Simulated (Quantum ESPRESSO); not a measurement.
# NaI (Fm-3m): a volume series of phonon spectra, part 3 of 8

Wanted: mode Grüneisen parameters of NaI and a free-energy fit over volumes.

What experiment has found for this phase:
- volume expansion coefficient 135 1e-6/K near room temperature (given in “Descriptors for thermal expansion in solids”, 2017, arXiv:1701.03966)

Quantum ESPRESSO 7.5; DFT LDA, scalar-relativistic, plane waves, GBRV ultrasoft pseudopotentials.

So far. Step 2 (A first coarse run): The start is under -1.6 GPa at this level and looks like an insulator or semiconductor on this mesh. Step 3 (Relaxation): After the last step pw.x solved the final cell once more on a basis chosen for it, which moves the energy without moving the atoms.

### Step 4. Self-consistent run

A tight ground state at this cell gives the energy of this member; its pressure is the stress at this cutoff, which can carry an offset from the finite basis.

Contents of scf.in:

```
&control
   calculation = 'scf'
   prefix = 'x'
   outdir = './tmp'
   pseudo_dir = './pseudo'
   tprnfor = .true.
   tstress = .true.
/
&system
   ibrav = 0
   nat = 2
   ntyp = 2
   ecutwfc = 45.0
   ecutrho = 270.0
   occupations = 'fixed'
   nbnd = 10
/
&electrons
   conv_thr = 1.0d-12
   mixing_beta = 0.7
   electron_maxstep = 100
/
ATOMIC_SPECIES
 Na     22.9898  Na.upf
 I     126.9045  I.upf
CELL_PARAMETERS angstrom
     0.000000000    3.135792859    3.135792859
     3.135792859    0.000000000    3.135792859
     3.135792859    3.135792859    0.000000000
ATOMIC_POSITIONS crystal
 Na     0.000000000   0.000000000   0.000000000
 I      0.500000000   0.500000000   0.500000000
K_POINTS automatic
 4 4 4 0 0 0
```

Command:

```sh
> OMP_NUM_THREADS=1 mpirun -n 8 pw.x -nk 8 -in scf.in > scf.out
```

Log:

```text
[banner, memory and clock lines left out]
Program PWSCF v.7.5

     Message from routine setup:
     using ibrav=0 with symmetry is DISCOURAGED, use correct ibrav instead

     G-vector sticks info

     bravais-lattice index     =            0
     lattice parameter (alat)  =       8.3803  a.u.
     unit-cell volume          =     416.1680 (a.u.)^3
     number of atoms/cell      =            2
     number of atomic types    =            2
     number of electrons       =        16.00
     number of Kohn-Sham states=           10
     kinetic-energy cutoff     =      45.0000  Ry
     charge density cutoff     =     270.0000  Ry
     scf convergence threshold =      1.0E-12
     mixing beta               =       0.7000
     number of iterations used =            8  plain     mixing
     Exchange-correlation= SLA  PZ   NOGX NOGC
                           (   1   1   0   0   0   0   0)

     celldm(1)=   8.380332  celldm(2)=   0.000000  celldm(3)=   0.000000
     celldm(4)=   0.000000  celldm(5)=   0.000000  celldm(6)=   0.000000

     crystal axes: (cart. coord. in units of alat)
               a(1) = (   0.000000   0.707107   0.707107 )
               a(2) = (   0.707107   0.000000   0.707107 )
               a(3) = (   0.707107   0.707107   0.000000 )

     reciprocal axes: (cart. coord. in units 2 pi/alat)
               b(1) = ( -0.707107  0.707107  0.707107 )
               b(2) = (  0.707107 -0.707107  0.707107 )
               b(3) = (  0.707107  0.707107 -0.707107 )

     PseudoPot. # 1 for Na read from file:
     ./pseudo/Na.upf
     Pseudo is Ultrasoft, Zval =  9.0
     Using radial grid of  819 points,  5 beta functions with:
                l(1) =   0
                l(2) =   0
                l(3) =   1
                l(4) =   1
                l(5) =   2
     Q(r) pseudized with  8 coefficients,  rinner =    1.250   1.250   1.250
                                                       1.250   1.250

     PseudoPot. # 2 for I  read from file:
     ./pseudo/I.upf
     Pseudo is Ultrasoft + core correction, Zval =  7.0
     Using radial grid of  893 points,  6 beta functions with:
                l(1) =   0
                l(2) =   0
                l(3) =   1
                l(4) =   1
                l(5) =   2
                l(6) =   2
     Q(r) pseudized with  8 coefficients,  rinner =    1.500   1.500   1.500
                                                       1.500   1.500

     atomic species   valence    mass     pseudopotential
     Na                9.00    22.98980     Na( 1.00)
     I                 7.00   126.90450     I ( 1.00)

     48 Sym. Ops., with inversion, found

   Cartesian axes

     site n.     atom                  positions (alat units)
         1        Na     tau(   1) = (   0.0000000   0.0000000   0.0000000  )
         2        I      tau(   2) = (   0.7071068   0.7071068   0.7071068  )

     number of k points=     8
                       cart. coord. in units 2pi/alat
        k(    1) = (   0.0000000   0.0000000   0.0000000), wk =   0.0312500
        k(    2) = (   0.1767767   0.1767767  -0.1767767), wk =   0.2500000
        k(    3) = (  -0.3535534  -0.3535534   0.3535534), wk =   0.1250000
        k(    4) = (   0.3535534   0.0000000   0.0000000), wk =   0.1875000
        k(    5) = (  -0.1767767  -0.5303301   0.5303301), wk =   0.7500000
        k(    6) = (   0.0000000  -0.3535534   0.3535534), wk =   0.3750000
        k(    7) = (  -0.7071068   0.0000000   0.0000000), wk =   0.0937500
        k(    8) = (  -0.7071068   0.3535534   0.0000000), wk =   0.1875000

     Dense  grid:    30923 G-vectors     FFT dimensions: (  45,  45,  45)

     Smooth grid:    16889 G-vectors     FFT dimensions: (  36,  36,  36)

     Check: negative core charge=   -0.000002

     Initial potential from superposition of free atoms

     starting charge      15.9944, renormalised to      16.0000
     Starting wfcs are    9 randomized atomic wfcs +    1 random wfcs

     per-process dynamical memory:    26.2 Mb

     Self-consistent Calculation

     iteration #  1     ecut=    45.00 Ry     beta= 0.70
     Davidson diagonalization with overlap
     ethr =  1.00E-02,  avg # of iterations =  4.6

     Threshold (ethr) on eigenvalues was too large:
     Diagonalizing with lowered threshold

     Davidson diagonalization with overlap
     ethr =  9.86E-05,  avg # of iterations =  4.0

     total energy              =    -160.00605547 Ry
     estimated scf accuracy    <       0.01470113 Ry

     iteration #  2     ecut=    45.00 Ry     beta= 0.70
     Davidson diagonalization with overlap
     ethr =  9.19E-05,  avg # of iterations =  3.1

     total energy              =    -160.00941539 Ry
     estimated scf accuracy    <       0.00163062 Ry

     iteration #  3     ecut=    45.00 Ry     beta= 0.70
     Davidson diagonalization with overlap
     ethr =  1.02E-05,  avg # of iterations =  4.0

     total energy              =    -160.00973518 Ry
     estimated scf accuracy    <       0.00005756 Ry

     iteration #  4     ecut=    45.00 Ry     beta= 0.70
     Davidson diagonalization with overlap
     ethr =  3.60E-07,  avg # of iterations =  3.9

     total energy              =    -160.00974393 Ry
     estimated scf accuracy    <       0.00000478 Ry

     iteration #  5     ecut=    45.00 Ry     beta= 0.70
     Davidson diagonalization with overlap
     ethr =  2.99E-08,  avg # of iterations =  2.8

     total energy              =    -160.00974510 Ry
     estimated scf accuracy    <       0.00000039 Ry

     iteration #  6     ecut=    45.00 Ry     beta= 0.70
     Davidson diagonalization with overlap
     ethr =  2.42E-09,  avg # of iterations =  3.9

     total energy              =    -160.00974531 Ry
     estimated scf accuracy    <       0.00000007 Ry

     iteration #  7     ecut=    45.00 Ry     beta= 0.70
     Davidson diagonalization with overlap
     ethr =  4.38E-10,  avg # of iterations =  2.4

     total energy              =    -160.00974533 Ry
     estimated scf accuracy    <          1.9E-10 Ry

     iteration #  8     ecut=    45.00 Ry     beta= 0.70
     Davidson diagonalization with overlap
     ethr =  1.16E-12,  avg # of iterations =  7.5

     total energy              =    -160.00974533 Ry
     estimated scf accuracy    <          2.6E-11 Ry

     iteration #  9     ecut=    45.00 Ry     beta= 0.70
     Davidson diagonalization with overlap
     ethr =  1.63E-13,  avg # of iterations =  3.2

     End of self-consistent calculation

          k = 0.0000 0.0000 0.0000 (  2109 PWs)   bands (ev):

   -47.5606 -20.0644 -20.0644 -20.0644  -9.1244   2.2679   2.2679   2.2679
     5.8574  10.0858

          k = 0.1768 0.1768-0.1768 (  2106 PWs)   bands (ev):

   -47.5605 -20.0690 -20.0646 -20.0646  -8.9271   0.7110   2.0825   2.0825
     7.1596   9.8216

          k =-0.3536-0.3536 0.3536 (  2120 PWs)   bands (ev):

   -47.5604 -20.0736 -20.0648 -20.0648  -8.7088  -0.3405   1.9155   1.9155
     7.1494   9.6423

          k = 0.3536 0.0000 0.0000 (  2085 PWs)   bands (ev):

   -47.5605 -20.0681 -20.0658 -20.0658  -8.8704   0.7923   1.7704   1.7704
     7.6041   8.3299

          k =-0.1768-0.5303 0.5303 (  2123 PWs)   bands (ev):

   -47.5604 -20.0713 -20.0671 -20.0660  -8.6619   0.0875   1.1302   1.6202
     7.5983   8.9414

          k = 0.0000-0.3536 0.3536 (  2119 PWs)   bands (ev):

   -47.5604 -20.0707 -20.0675 -20.0649  -8.7245   0.2484   1.0788   1.9067
     8.3710   9.2967

          k =-0.7071 0.0000 0.0000 (  2100 PWs)   bands (ev):

   -47.5603 -20.0711 -20.0672 -20.0672  -8.6115  -0.0185   1.3656   1.3656
     6.5874   7.4686

          k =-0.7071 0.3536 0.0000 (  2148 PWs)   bands (ev):

   -47.5603 -20.0692 -20.0692 -20.0675  -8.5985   0.5592   0.5592   1.1228
     8.1133   9.7162

     highest occupied, lowest unoccupied level (ev):     2.2679    5.8574

!    total energy              =    -160.00974533 Ry
     estimated scf accuracy    <          3.3E-13 Ry

     The total energy is the sum of the following terms:
     one-electron contribution =     -82.41681657 Ry
     hartree contribution      =      45.76862513 Ry
     xc contribution           =     -61.48470271 Ry
     ewald contribution        =     -61.87685118 Ry

     convergence has been achieved in   9 iterations

     Forces acting on atoms (cartesian axes, Ry/au):

     atom    1 type  1   force =    -0.00000000   -0.00000000    0.00000000
     atom    2 type  2   force =     0.00000000    0.00000000    0.00000000

     Total force =     0.000000     Total SCF correction =     0.000000

     Computing stress (Cartesian axis) and pressure

          total   stress  (Ry/bohr**3)                   (kbar)     P=       -0.01
  -0.00000009   0.00000000   0.00000000           -0.01        0.00        0.00
   0.00000000  -0.00000009   0.00000000            0.00       -0.01        0.00
   0.00000000   0.00000000  -0.00000009            0.00        0.00       -0.01

     XML data file, charge density, pseudopotentials, collected wavefunctions
```

Elapsed: 9.1 s, on 8 MPI ranks of Intel Xeon at 2.50GHz (Skylake/Cascade Lake), shared host.

On a basis chosen for the relaxed cell the pressure is -0.001 GPa, small enough for phonons.

### Step 5. Zone-centre response

In a polar crystal the Born charges and ε∞ give the long-range dipole term that a finite supercell misses. They are those of this k-mesh and were not tested on a denser one; where the gap is small they converge slowly, and the LO modes with them.

Contents of ph.in:

```
phonons
&inputph
   prefix = 'x'
   outdir = './tmp'
   fildyn = 'x.dyn'
   tr2_ph = 1.0d-18
   epsil = .true.
/
0.000000000 0.000000000 0.000000000
```

scf.in is that of step 4.

Command:

```sh
> OMP_NUM_THREADS=1 mpirun -n 8 ph.x -nk 8 -in ph.in > ph.out
```

Log:

```text
[banner, memory and clock lines left out]
Program PHONON v.7.5

     ./tmp/x.save/

     IMPORTANT: XC functional enforced from input :
     Exchange-correlation= PZ
                           (   1   1   0   0   0   0   0)
     Any further DFT definition will be discarded
     Please, verify this is what you really want

     G-vector sticks info

     Check: negative core charge=   -0.000002
     Reading collected, re-writing distributed wavefunctions in ./tmp/

     Number and degeneracy of irreps per q-point
       N         xq(1)         xq(2)         xq(3)   N irreps
       1   0.000000000   0.000000000   0.000000000       2
        3   3

     Calculation of q =    0.0000000   0.0000000   0.0000000

     phonons

     bravais-lattice index     =            0
     lattice parameter (alat)  =       8.3803  a.u.
     unit-cell volume          =     416.1680 (a.u.)^3
     number of atoms/cell      =            2
     number of atomic types    =            2
     kinetic-energy cut-off    =      45.0000  Ry
     charge density cut-off    =     270.0000  Ry
     convergence threshold     =      1.0E-18
     beta                      =       0.7000
     number of iterations used =            4
     Exchange-correlation= PZ
                           (   1   1   0   0   0   0   0)

     celldm(1)=    8.38033  celldm(2)=    0.00000  celldm(3)=    0.00000
     celldm(4)=    0.00000  celldm(5)=    0.00000  celldm(6)=    0.00000

     crystal axes: (cart. coord. in units of alat)
               a(1) = (  0.0000  0.7071  0.7071 )
               a(2) = (  0.7071  0.0000  0.7071 )
               a(3) = (  0.7071  0.7071  0.0000 )

     reciprocal axes: (cart. coord. in units 2 pi/alat)
               b(1) = ( -0.7071  0.7071  0.7071 )
               b(2) = (  0.7071 -0.7071  0.7071 )
               b(3) = (  0.7071  0.7071 -0.7071 )

     Atoms inside the unit cell:

     Cartesian axes

     site n.  atom      mass           positions (alat units)
        1  Na     22.9898   tau(    1) = (    0.00000    0.00000    0.00000  )
        2  I     126.9045   tau(    2) = (    0.70711    0.70711    0.70711  )

     Computing dynamical matrix for
                    q = (   0.0000000   0.0000000   0.0000000 )

     49 Sym.Ops. (with q -> -q+G )

     G cutoff =  480.3154  (  30923 G-vectors)     FFT grid: ( 45, 45, 45)
     G cutoff =  320.2103  (  16889 G-vectors)  smooth grid: ( 36, 36, 36)
     number of k points=     8
                       cart. coord. in units 2pi/alat
        k(    1) = (   0.0000000   0.0000000   0.0000000), wk =   0.0312500
        k(    2) = (   0.1767767   0.1767767  -0.1767767), wk =   0.2500000
        k(    3) = (  -0.3535534  -0.3535534   0.3535534), wk =   0.1250000
        k(    4) = (   0.3535534   0.0000000   0.0000000), wk =   0.1875000
        k(    5) = (  -0.1767767  -0.5303301   0.5303301), wk =   0.7500000
        k(    6) = (   0.0000000  -0.3535534   0.3535534), wk =   0.3750000
        k(    7) = (  -0.7071068   0.0000000   0.0000000), wk =   0.0937500
        k(    8) = (  -0.7071068   0.3535534   0.0000000), wk =   0.1875000

     PseudoPot. # 1 for Na read from file:
     ./pseudo/Na.upf
     Pseudo is Ultrasoft, Zval =  9.0
     Using radial grid of  819 points,  5 beta functions with:
                l(1) =   0
                l(2) =   0
                l(3) =   1
                l(4) =   1
                l(5) =   2
     Q(r) pseudized with  8 coefficients,  rinner =    1.250   1.250   1.250
                                                       1.250   1.250

     PseudoPot. # 2 for I  read from file:
     ./pseudo/I.upf
     Pseudo is Ultrasoft + core correction, Zval =  7.0
     Using radial grid of  893 points,  6 beta functions with:
                l(1) =   0
                l(2) =   0
                l(3) =   1
                l(4) =   1
                l(5) =   2
                l(6) =   2
     Q(r) pseudized with  8 coefficients,  rinner =    1.500   1.500   1.500
                                                       1.500   1.500

     Mode symmetry, O_h (m-3m)  point group:

     Electric field:
     Dielectric constant
     Born effective charges as d Force / d E

     Atomic displacements:
     There are    2 irreducible representations

     Representation     1      3 modes -  To be done

     Representation     2      3 modes -  To be done

     Alpha used in Ewald sum =   2.7000

     Electric Fields Calculation

      thresh= 1.000E-02 alpha_mix =  0.700 |ddv_scf|^2 =  1.914E-07

      thresh= 4.375E-05 alpha_mix =  0.700 |ddv_scf|^2 =  1.528E-08

      thresh= 1.236E-05 alpha_mix =  0.700 |ddv_scf|^2 =  7.633E-11

      thresh= 8.737E-07 alpha_mix =  0.700 |ddv_scf|^2 =  6.856E-13

      thresh= 8.280E-08 alpha_mix =  0.700 |ddv_scf|^2 =  3.187E-15

      thresh= 5.645E-09 alpha_mix =  0.700 |ddv_scf|^2 =  7.861E-18

      thresh= 2.804E-10 alpha_mix =  0.700 |ddv_scf|^2 =  2.471E-19

     End of electric fields calculation

          Dielectric constant in cartesian axis

          (       3.936328438      -0.000000000      -0.000000000 )
          (      -0.000000000       3.936328438      -0.000000000 )
          (      -0.000000000      -0.000000000       3.936328438 )

          Effective charges (d Force / dE) in cartesian axis without acoustic sum rule applied (asr)

           atom    1  Na    Mean Z*:        1.17029
      Ex  (        1.17029        0.00000        0.00000 )
      Ey  (        0.00000        1.17029        0.00000 )
      Ez  (        0.00000        0.00000        1.17029 )
           atom    2  I     Mean Z*:       -1.31484
      Ex  (       -1.31484        0.00000        0.00000 )
      Ey  (        0.00000       -1.31484        0.00000 )
      Ez  (        0.00000        0.00000       -1.31484 )

          Effective charges Sum: Mean:       -0.14456
             -0.14456        0.00000        0.00000
              0.00000       -0.14456        0.00000
              0.00000        0.00000       -0.14456

          Effective charges (d Force / dE) in cartesian axis with asr applied:
           atom    1  Na    Mean Z*:        1.24257
      E*x (        1.24257       -0.00000        0.00000 )
      E*y (        0.00000        1.24257        0.00000 )
      E*z (        0.00000        0.00000        1.24257 )
           atom    2  I     Mean Z*:       -1.24257
      E*x (       -1.24257        0.00000       -0.00000 )
      E*y (       -0.00000       -1.24257       -0.00000 )
      E*z (       -0.00000       -0.00000       -1.24257 )

     Representation #   1 modes #   1   2   3

     Self-consistent Calculation

      thresh= 1.000E-02 alpha_mix =  0.700 |ddv_scf|^2 =  4.617E-08

      thresh= 2.149E-05 alpha_mix =  0.700 |ddv_scf|^2 =  2.444E-09

      thresh= 4.944E-06 alpha_mix =  0.700 |ddv_scf|^2 =  1.780E-10

      thresh= 1.334E-06 alpha_mix =  0.700 |ddv_scf|^2 =  6.117E-13

      thresh= 7.821E-08 alpha_mix =  0.700 |ddv_scf|^2 =  7.066E-15

      thresh= 8.406E-09 alpha_mix =  0.700 |ddv_scf|^2 =  5.225E-18

      thresh= 2.286E-10 alpha_mix =  0.700 |ddv_scf|^2 =  3.273E-19

     End of self-consistent calculation

     Convergence has been achieved

     Representation #   2 modes #   4   5   6

     Self-consistent Calculation

      thresh= 1.000E-02 alpha_mix =  0.700 |ddv_scf|^2 =  7.874E-07

      thresh= 8.874E-05 alpha_mix =  0.700 |ddv_scf|^2 =  1.245E-08

      thresh= 1.116E-05 alpha_mix =  0.700 |ddv_scf|^2 =  7.478E-10

      thresh= 2.735E-06 alpha_mix =  0.700 |ddv_scf|^2 =  6.412E-12

      thresh= 2.532E-07 alpha_mix =  0.700 |ddv_scf|^2 =  4.459E-14

      thresh= 2.112E-08 alpha_mix =  0.700 |ddv_scf|^2 =  1.197E-16

      thresh= 1.094E-09 alpha_mix =  0.700 |ddv_scf|^2 =  6.056E-18

      thresh= 2.461E-10 alpha_mix =  0.700 |ddv_scf|^2 =  9.034E-21

     End of self-consistent calculation

     Convergence has been achieved

     Number of q in the star =    1
     List of q in the star:
          1   0.000000000   0.000000000   0.000000000

          Dielectric constant in cartesian axis

          (       3.936328438      -0.000000000      -0.000000000 )
          (      -0.000000000       3.936328438      -0.000000000 )
          (      -0.000000000      -0.000000000       3.936328438 )

          Effective charges (d Force / dE) in cartesian axis without acoustic sum rule applied (asr)

           atom    1  Na    Mean Z*:        1.17029
      Ex  (        1.17029        0.00000        0.00000 )
      Ey  (        0.00000        1.17029        0.00000 )
      Ez  (        0.00000        0.00000        1.17029 )
           atom    2  I     Mean Z*:       -1.31484
      Ex  (       -1.31484        0.00000        0.00000 )
      Ey  (        0.00000       -1.31484        0.00000 )
      Ez  (        0.00000        0.00000       -1.31484 )

          Effective charges Sum: Mean:       -0.14456
             -0.14456        0.00000        0.00000
              0.00000       -0.14456        0.00000
              0.00000        0.00000       -0.14456

          Effective charges (d Force / dE) in cartesian axis with asr applied:
           atom    1  Na    Mean Z*:        1.24257
      E*x (        1.24257       -0.00000        0.00000 )
      E*y (        0.00000        1.24257        0.00000 )
      E*z (        0.00000        0.00000        1.24257 )
           atom    2  I     Mean Z*:       -1.24257
      E*x (       -1.24257        0.00000       -0.00000 )
      E*y (       -0.00000       -1.24257       -0.00000 )
      E*z (       -0.00000       -0.00000       -1.24257 )

     Diagonalizing the dynamical matrix

     q = (    0.000000000   0.000000000   0.000000000 )

 **************************************************************************
     freq (    1) =      -0.309761 [THz] =     -10.332525 [cm-1]
     freq (    2) =      -0.309761 [THz] =     -10.332525 [cm-1]
     freq (    3) =      -0.309761 [THz] =     -10.332525 [cm-1]
     freq (    4) =       3.842942 [THz] =     128.186754 [cm-1]
     freq (    5) =       3.842942 [THz] =     128.186754 [cm-1]
     freq (    6) =       3.842942 [THz] =     128.186754 [cm-1]
 **************************************************************************

     Mode symmetry, O_h (m-3m)  point group:

     freq (   1-   3) =        -10.3  [cm-1]   --> T_1u G_15  G_4- I
     freq (   4-   6) =        128.2  [cm-1]   --> T_1u G_15  G_4- I
```

Elapsed: 1.8 min, on 8 MPI ranks; 12 min of CPU time.

Numbers from this step:

```yaml
gamma_frequencies: -10.33, -10.33, -10.33, 128.2, 128.2, 128.2 cm⁻¹ (negative: imaginary)
gamma_symmetry: T_1u G_15 G_4- I, T_1u G_15 G_4- I, T_1u G_15 G_4- I, T_1u G_15 G_4- I, T_1u G_15 G_4- I, T_1u G_15 G_4- I
```

ε∞:

```
3.94 0.00 0.00
0.00 3.94 0.00
0.00 0.00 3.94
```

Born charge (rows field, columns displacement), before the sum rule (e), principal values of the symmetric part by kind of site:

```
atom  atoms with these values    low  middle   high   mean
 Na1                        1   1.17    1.17   1.17   1.17
  I2                        1  -1.31   -1.31  -1.31  -1.31
```

In full for I2:

```
-1.31  0.00  0.00
 0.00 -1.31  0.00
 0.00  0.00 -1.31
```

The Born charges sum to zero within 0.14 e; the rest is removed before use. Acoustic frequencies in this log differ from zero by the error of the sum rule, which ph.x does not impose.

[end of part 3 of 8]

[Logs are printed without paths, hosts, clocks, repeated set-up lines and the standing remarks that a program may print on its own settings, such as how far it seeks lower states.]

[Hosts, paths, dates, database ids (printed as entryN), source tags and the programs' standing remarks are cut or masked in the printed files.]

[A step with changed settings may run another functional than the one named; its input shows which.]

[Of the runs on displaced cells, only some may be shown.]
